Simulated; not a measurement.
# Charge state +2 of Se_Cd in CdSe (F-43m)

Aim: the structure, spin and electronic states of Se_Cd in CdSe (F-43m) with charge +2. The model is a cell of 54 host atoms with 1 Cd taken out and 1 Se put in.

Main program and level: unnamed code; plane-wave PAW DFT, r2SCAN and PBEsol; relaxation and single points of a defect supercell at fixed charge in a uniform background.

## Step 1: Starting point

The cell holds 54 atoms: 26 Cd and 28 Se. Its edges and angles: a = 13.013 Å, b = 13.013 Å, c = 13.013 Å, α = 60.0°, β = 60.0°, γ = 60.0°. It derives from CdSe (space group F-43m). Nearest the centre at fractional (0.333, 0.667, 0.667): Se35 at 0.00 Å, Se30 at 2.66 Å, Se36 at 2.66 Å, Se18 at 2.66 Å, Se34 at 2.66 Å, Cd25 at 4.34 Å, Cd53 at 4.34 Å, Cd21 at 4.34 Å. The cell carries charge +2.

As a file:

```xyz
54
Lattice="0.0000 9.2014 9.2014 9.2014 0.0000 9.2014 9.2014 9.2014 0.0000" Properties=species:S:1:pos:R:3 pbc="T T T"
Cd    0.0000    0.0000    0.0000
Se    1.5336    1.5336    1.5336
Cd    3.0671    3.0671    0.0000
Se    4.6007    4.6007    1.5336
Cd    6.1343    6.1343    0.0000
Se    7.6678    7.6678    1.5336
Cd    3.0671    0.0000    3.0671
Se    4.6007    1.5336    4.6007
Cd    6.1343    3.0671    3.0671
Se    7.6678    4.6007    4.6007
Cd    9.2014    6.1343    3.0671
Se   10.7350    7.6678    4.6007
Cd    6.1343    0.0000    6.1343
Se    7.6678    1.5336    7.6678
Cd    9.2014    3.0671    6.1343
Se   10.7350    4.6007    7.6678
Cd   12.2685    6.1343    6.1343
Se   13.8021    7.6678    7.6678
Cd    0.0000    3.0671    3.0671
Se    1.5336    4.6007    4.6007
Cd    3.0671    6.1343    3.0671
Se    4.6007    7.6678    4.6007
Cd    6.1343    9.2014    3.0671
Se    7.6678   10.7350    4.6007
Cd    3.0671    3.0671    6.1343
Se    4.6007    4.6007    7.6678
Cd    6.1343    6.1343    6.1343
Se    7.6678    7.6678    7.6678
Cd    9.2014    9.2014    6.1343
Se   10.7350   10.7350    7.6678
Cd    6.1343    3.0671    9.2014
Se    7.6678    4.6007   10.7350
Cd    9.2014    6.1343    9.2014
Se   10.7350    7.6678   10.7350
Se   12.2685    9.2014    9.2014
Se   13.8021   10.7350   10.7350
Cd    0.0000    6.1343    6.1343
Se    1.5336    7.6678    7.6678
Cd    3.0671    9.2014    6.1343
Se    4.6007   10.7350    7.6678
Cd    6.1343   12.2685    6.1343
Se    7.6678   13.8021    7.6678
Cd    3.0671    6.1343    9.2014
Se    4.6007    7.6678   10.7350
Cd    6.1343    9.2014    9.2014
Se    7.6678   10.7350   10.7350
Cd    9.2014   12.2685    9.2014
Se   10.7350   13.8021   10.7350
Cd    6.1343    6.1343   12.2685
Se    7.6678    7.6678   13.8021
Cd    9.2014    9.2014   12.2685
Se   10.7350   10.7350   13.8021
Cd   12.2685   12.2685   12.2685
Se   13.8021   13.8021   13.8021
```

Known beforehand: the electronic dielectric constant, 8.43, and the static one, 12.20, computed on the host (DFPT, PBEsol, on the r2SCAN cell), and a cell off the functional's own equilibrium shifts the ionic part.

The cell's shortest repeat is 13.0 Å.

## Step 2: Relaxation, r2SCAN

Each atom starts 0.05 Å or so off its site in a random direction: a symmetric start keeps its symmetry, and would miss off-centre moves and Jahn–Teller distortions. Forces are taken at one point at (¼, ¼, ¼). The cell holds 2 electrons fewer than the neutral one, with a uniform background that keeps it neutral on the whole.

qp2.relax/input.yaml reads:

```yaml
crystal:
  lattice:
    - [0.0, 3.06713685, 3.06713685]
    - [3.06713685, 0.0, 3.06713685]
    - [3.06713685, 3.06713685, 0.0]
  atoms:
    - { symbol: Cd, position: [0.0, 0.0, 0.0] }
    - { symbol: Se, position: [0.25, 0.25, 0.25] }
  supercell: [3, 3, 3]
  defects: [{ substitution: { at: 34, symbol: Se } }]
total_charge: 2
basis:
  ecutwfc: 500
  xc_grid: 2
hamiltonian:
  xc: r2scan
  pseudopotentials: { kind: paw, paw: { folder: soft_1 } }
kpoints:
  mp_grid: { grid: [1, 1, 1], shift: [0.25, 0.25, 0.25] }
scf:
  occupations: { method: fixed }
  max_iter: 60
output:
  forces: true
  charged_corrections: { epsilon: 8.43, static_epsilon: 12.2 }
relax:
  f_tol: 0.02
  max_steps: 80
  random_displacement: { amplitude: 0.05, seed: 2547 }
checkpoint:
  write: "../qp2.relax.run"
  compress: false
  write_wavefunctions: true
  write_every: 100000
```

On the command line:

```bash
dft run input.yaml --threads 32 --pin off --max-ram 56524MiB --backend cuda --events-out ev --progress --plain --runs-dir out --max-vram 78GiB
```

Log:

```text
Engine: dft, aarch64-unknown-linux-gnu
[...]
Pseudopotential: Cd, paw, valence charge 20, recommended cutoff 500 eV (meta_gga), soft_1/Cd.paw
Pseudopotential: Se, paw, valence charge 16, recommended cutoff 500 eV (meta_gga), soft_1/Se.paw
Functional definition: r2SCAN
[...]
Crystal: 54 atoms, lattice volume = 1558.092 Å³
Basis set: ecut = 500 eV, 39597 PW (Γ), exchange–correlation on 192×192×192 points (8 copies of the dense FFT grid, shifted against one another)
Bands: 580, of which v1, the nominal top of the filled ones, is band 483 counted from 1 (482 counted from 0)
[...]
k-points: 1
[...]
Functional: x = r2scan, c = r2scan; τ floored in thin density (d = 2e-4 eV/Å³)
[...]
SCF 1 converged in 9 iterations: F = -368411.589741 eV  dr2 = 9.31e-6
[...]
relax step   1: F+E_penalty+E_count = -368411.58974107 eV  Δ(F+E_penalty+E_count) = +0.000e0 eV  max|allowed force component| = 7.295e-1 eV/Å  Δτ_max = 0.0000 Å  (9 SCF iters, dr2 threshold 1.00e-5 eV [...]
[...]
SCF iter   2: F=—  HF=-368412.169535 eV  |F-HF|=—  |Δ(HF+E_count)|=    9.03e0  Δρ=5.54e-3  dr2=2.47e-1  dr2_τ=3.78e-2  ethr=3.18e-4  ⟨swp⟩=3.0  Hψ=976  notcnv=0  defer=95
[...]
SCF iter   8: F=-368412.240011 eV  HF=-368412.240012 eV  |F-HF|=1.27e-6  |Δ(HF+E_count)|=   7.70e-6  Δρ=1.31e-5  dr2=4.28e-6  dr2_τ=1.49e-7  ethr=3.44e-9  ⟨swp⟩=4.0  Hψ=1551  notcnv=0
SCF 2 converged in 8 iterations: F = -368412.240011 eV  dr2 = 4.28e-6
[...]
relax step   7: F+E_penalty+E_count = -368412.53208301 eV  Δ(F+E_penalty+E_count) = -5.156e-4 eV  max|allowed force component| = 8.872e-3 eV/Å  Δτ_max = 0.0082 Å  (7 SCF iters, accepted)
[...]
SCF converged after 2 iterations
[...]
--- Relaxed structure (7 steps of the walk, 7 accepted, 0 SCFs on fresh bases) ---
[...]
```

Wall time 9.4 s (1 × NVIDIA GB200 with 32 threads of Arm Neoverse V2, shared host); peak memory 2.8 GiB.

The steps of the relaxation:

```
step  energy less that of the first step (eV)  largest force component (eV/Å)
   1                                   0.0000                          0.7295
   2                                  -0.6503                          0.6928
   3                                  -0.8777                          0.3066
   4                                  -0.9342                          0.0977
   5                                  -0.9350                          0.1083
   6                                  -0.9418                          0.0206
   7                                  -0.9423                          0.0089
```

The atoms that moved most (Å, from the sites as typed, ahead of the random displacement, the mean shift of all atoms taken out):

```
atom      dx      dy      dz  length
Se36  -0.180  -0.178  -0.181   0.311
Cd53  -0.156   0.065   0.067   0.181
Cd23   0.065  -0.155   0.067   0.181
Cd31   0.066   0.065  -0.154   0.179
Cd25   0.066   0.060  -0.064   0.110
Cd13   0.062   0.062  -0.065   0.109
Cd47  -0.060   0.059   0.064   0.106
Cd51  -0.065   0.058   0.060   0.105
```

The largest force component ends at 0.0089 eV/Å, within the tolerance of 0.02 eV/Å. The energy fell by 0.94 eV, counted from the randomly displaced start.

Neighbours of Se35 at the end:

```
atom  distance (Å)
Se36         2.388
Se30         2.650
Se18         2.655
Se34         2.670
Cd29         4.326
Cd17         4.328
Cd33         4.332
Cd47         4.422
Cd25         4.423
 Cd5         4.425
Cd13         4.426
Cd21         4.427
Cd51         4.429
Cd31         4.465
Cd53         4.468
Cd23         4.469
```

Among the atoms that came to bonding distance: Se36–Se35 2.39 Å (from 2.66).

## Step 3: Single point

The relaxed structure is kept and the sampling changed to a 2×2×2 shifted mesh. This run also reports how far each state near the gap is spread.

The sampling is now a 2×2×2 shifted mesh.

qp2.point/input.yaml reads:

```yaml
crystal:
  checkpoint: "../qp2.relax.run"
  host: checkpoint
total_charge: 2
basis:
  ecutwfc: 500
  xc_grid: 2
hamiltonian:
  xc: r2scan
  pseudopotentials: { kind: paw, paw: { folder: soft_1 } }
kpoints:
  mp_grid: { grid: [2, 2, 2], shift: [0.5, 0.5, 0.5] }
scf:
  occupations: { method: fermi_dirac, width: 0.01 }
  max_iter: 60
output:
  forces: true
  eigenvalues: true
  charged_corrections:
    epsilon: 8.43
    static_epsilon: 12.2
    defect_position: [0.333333, 0.666667, 0.666667]
  eigenstates: { localisation: true }
  populations: true
checkpoint:
  read: "../qp2.relax.run"
  write: "../qp2.point.run"
  compress: false
  write_wavefunctions: false
  write_every: 100000
```

Log:

```text
crystal.checkpoint: the structure is that of <dir>, a `relax` run, at its step 7: its result, under r2scan at a charge of 2 e; 54 atoms read, 0 with a starting moment; crystal.structure_sha256 for thi [...]
[...]
Crystal: 54 atoms, lattice volume = 1558.092 Å³
Basis set: ecut = 500 eV, 39597 PW (Γ), exchange–correlation on 192×192×192 points (8 copies of the dense FFT grid, shifted against one another)
Bands: 580, of which v1, the nominal top of the filled ones, is band 483 counted from 1 (482 counted from 0)
[...]
SCF iter   2: F=—  HF=-368414.375805 eV  |F-HF|=—  |Δ(HF+E_count)|=   1.45e-3  Δρ=7.79e-4  dr2=1.24e-2  dr2_τ=1.79e-4  ethr=5.04e-6  ⟨swp⟩=2.0  Hψ=2981  notcnv=0
[...]
SCF iter   7: F=—  HF=-368414.384254 eV  |F-HF|=—  |Δ(HF+E_count)|=   5.89e-8  Δρ=3.00e-6  dr2=2.09e-7  dr2_τ=6.54e-9  ethr=3.39e-10  ⟨swp⟩=2.0  Hψ=3836  notcnv=0
SCF iter   8: F=-368414.384254 eV  HF=-368414.384254 eV  |F-HF|=1.10e-8  |Δ(HF+E_count)|=   8.56e-8  Δρ=1.18e-6  dr2=3.99e-8  dr2_τ=8.74e-10  ethr=1.04e-11  ⟨swp⟩=4.0  Hψ=7477  notcnv=0
SCF 1 converged in 8 iterations: F = -368414.384254 eV  dr2 = 3.99e-8
[...]
SCF converged after 8 iterations
[...]
--- Löwdin populations: 54 sites ---
[...]
spilling = 0.004701 (of n_electrons = 966.000000)
[...]
```

It took 7.3 s on 1 × NVIDIA GB200 with 32 threads; peak memory 3.8 GiB.

Under r2SCAN at a 2×2×2 shifted mesh the largest force component on this structure is 0.18 eV/Å, so it isn't at rest in these settings.

From eigenstates.tsv, first k-point; energies on the run's zero. The participation number counts the atoms that a state is spread over, of 54; bands count from 0.

```
spin  band  energy (eV)  occupation  participation  largest share on  share
both   477        6.044        2.00           31.5               Se2   0.05
both   478        6.076        2.00           35.3              Se34   0.07
both   479        6.173        2.00           34.8              Se38   0.06
both   480        6.174        2.00           34.7              Se38   0.06
both   481        6.523        2.00           31.8              Se40   0.06
both   482        6.524        2.00           31.8              Se44   0.06
both   483        7.621        0.00            5.4              Se35   0.33
both   484        7.648        0.00            5.3              Se35   0.33
both   485        8.091        0.00            6.7              Se35   0.28
both   486        8.324        0.00           40.5              Se36   0.08
both   487        9.396        0.00           43.5              Cd17   0.04
```

Under r2SCAN at the first k-point of a 2×2×2 shifted mesh, the highest filled state is spread over 32 of 54 atoms, and the lowest empty one, 1.10 eV above it, is spread over 5 of 54 atoms.

## Step 4: Single point, PBEsol

PBEsol on the same structure is run to see how far the result rests on the functional, though not on the errors that semilocal functionals share.

qp2.pbesol/input.yaml reads:

```yaml
crystal:
  checkpoint: "../qp2.relax.run"
  host: checkpoint
total_charge: 2
basis:
  ecutwfc: 420
  xc_grid: 2
hamiltonian:
  xc: pbesol
  pseudopotentials: { kind: paw, paw: { folder: soft_1 }, xc_functional: pbe }
kpoints:
  mp_grid: { grid: [2, 2, 2], shift: [0.5, 0.5, 0.5] }
scf:
  occupations: { method: fermi_dirac, width: 0.01 }
  max_iter: 60
output:
  forces: true
  eigenvalues: true
  charged_corrections:
    epsilon: 8.43
    static_epsilon: 12.2
    defect_position: [0.333333, 0.666667, 0.666667]
checkpoint:
  write: "../qp2.pbesol.run"
  compress: false
  write_wavefunctions: false
  write_every: 100000
```

Log:

```text
[...]
Crystal: 54 atoms, lattice volume = 1558.092 Å³
Basis set: ecut = 420 eV, 30467 PW (Γ), exchange–correlation on 180×180×180 points (8 copies of the dense FFT grid, shifted against one another)
Bands: 580, of which v1, the nominal top of the filled ones, is band 483 counted from 1 (482 counted from 0)
[...]
SCF iter   2: F=—  HF=-364727.016747 eV  |F-HF|=—  |Δ(HF+E_count)|=    9.90e0  Δρ=5.96e-2  dr2=5.56e1  ethr=3.10e-3  ⟨swp⟩=3.0  Hψ=4663  notcnv=0  defer=356
[...]
automatic band count: iteration 3 solves 560 bands in place of 580: the levels show a gap, and the empty bands left out lie too high to hold charge; the band table lists the bands solved (type scf.n_e [...]
[...]
SCF iter   7: F=—  HF=-364707.654210 eV  |F-HF|=—  |Δ(HF+E_count)|=   8.94e-3  Δρ=1.79e-4  dr2=1.12e-3  ethr=6.39e-7  ⟨swp⟩=2.0  Hψ=3486  notcnv=0  defer=289
SCF iter   8: F=—  HF=-364707.646998 eV  |F-HF|=—  |Δ(HF+E_count)|=   7.21e-3  Δρ=8.30e-5  dr2=2.01e-4  ethr=1.16e-7  ⟨swp⟩=3.0  Hψ=3484  notcnv=0  defer=289
[...]
SCF 1 converged in 13 iterations: F = -364707.665206 eV  dr2 = 3.44e-8
[...]
SCF converged after 13 iterations
[...]
```

Run time: 3.9 s. Hardware: 1 × NVIDIA GB200 with 32 threads; peak memory 1.5 GiB; 12 s of CPU time.

Under PBEsol at a 2×2×2 shifted mesh the largest force component on this structure is 0.26 eV/Å, so it isn't at rest in these settings. Filled and empty levels lie 0.81 eV apart.

From the caveats of place-levels on the r2SCAN run of this state at a 2×2×2 shifted mesh, each cut to its opening words:

- charge +2: it parts from the run that its charge is read beside by 2 carriers, of which the mean alone is read, by its potential at epsilon 8.43, taken for that of held [...]
- charge +2: its alignment with the host at atomic sites is doubtful: the mean over the far sites moves by -0.1036 eV from their farther parts to their nearer, more than [...]

## Step 5: Outcome

```json
{
 "charge": "+2",
 "total moment": "none, the run has no spin polarisation",
 "energy gained in the first finished relaxation of this state as set up": "0.94 eV, from the randomly displaced start",
 "largest displacement from the ideal sites (r2SCAN)": "0.31 Å",
 "neighbours of Se35 (r2SCAN)": "Se 2.39, Se 2.65, Se 2.66, Se 2.67, Cd 4.33, Cd 4.33, Cd 4.33 Å",
 "move of Se35 off its site": "0.04 Å",
 "highest filled state at the first k-point": "spread over 32 of 54 atoms",
 "lowest empty state at the first k-point": "1.10 eV above it, spread over 5 of 54 atoms"
}
```

What this shows: At charge +2 the cell relaxes by 0.94 eV from its start (a figure that depends in part on that start) in its first finished relaxation; after the last one (r2SCAN) atoms stand up to 0.31 Å from the ideal sites; at the first k-point the highest filled state is spread over 32 of 54 atoms and the lowest empty one lies 1.10 eV above it. place-levels (r2SCAN) holds charge +2 at 0 μB, and puts (+2/+1) at 0.00 eV above the valence top, with a gap of 1.03 eV. The energy fell by 0.942 eV from the randomly displaced start; against the sites as typed, Se36 ends farthest off, by 0.31 Å, once the mean shift is taken out. Under r2SCAN at a 2×2×2 shifted mesh the largest force component on this structure is 0.18 eV/Å, so it isn't at rest in these settings. Against a neutral run at the same places, place-levels reads the difference in charge as narrow (1.59 Å where it is widest against the cell, wide from 1.84 Å); the carrier so read can be that of either run. Limits: r2SCAN makes the gap too small and tends to spread out bound carriers; spin–orbit coupling, which can matter with heavy atoms, is left out; force components of up to 0.18 eV/Å remain in a run at the final settings.

[Logs are printed without paths, hosts, clocks, repeated set-up lines and the standing remarks that a program may print on its own settings, such as how far it seeks lower states.]

[Hosts, paths, dates, database ids (printed as entryN), source tags and the programs' standing remarks are cut or masked in the printed files.]

[A defect's name tells the site on which it was built; relaxed atoms can leave that site.]

[For some hosts the program warned that the k-mesh of the response run may be too coarse for force constants and the static dielectric constant; such warnings are not shown here.]
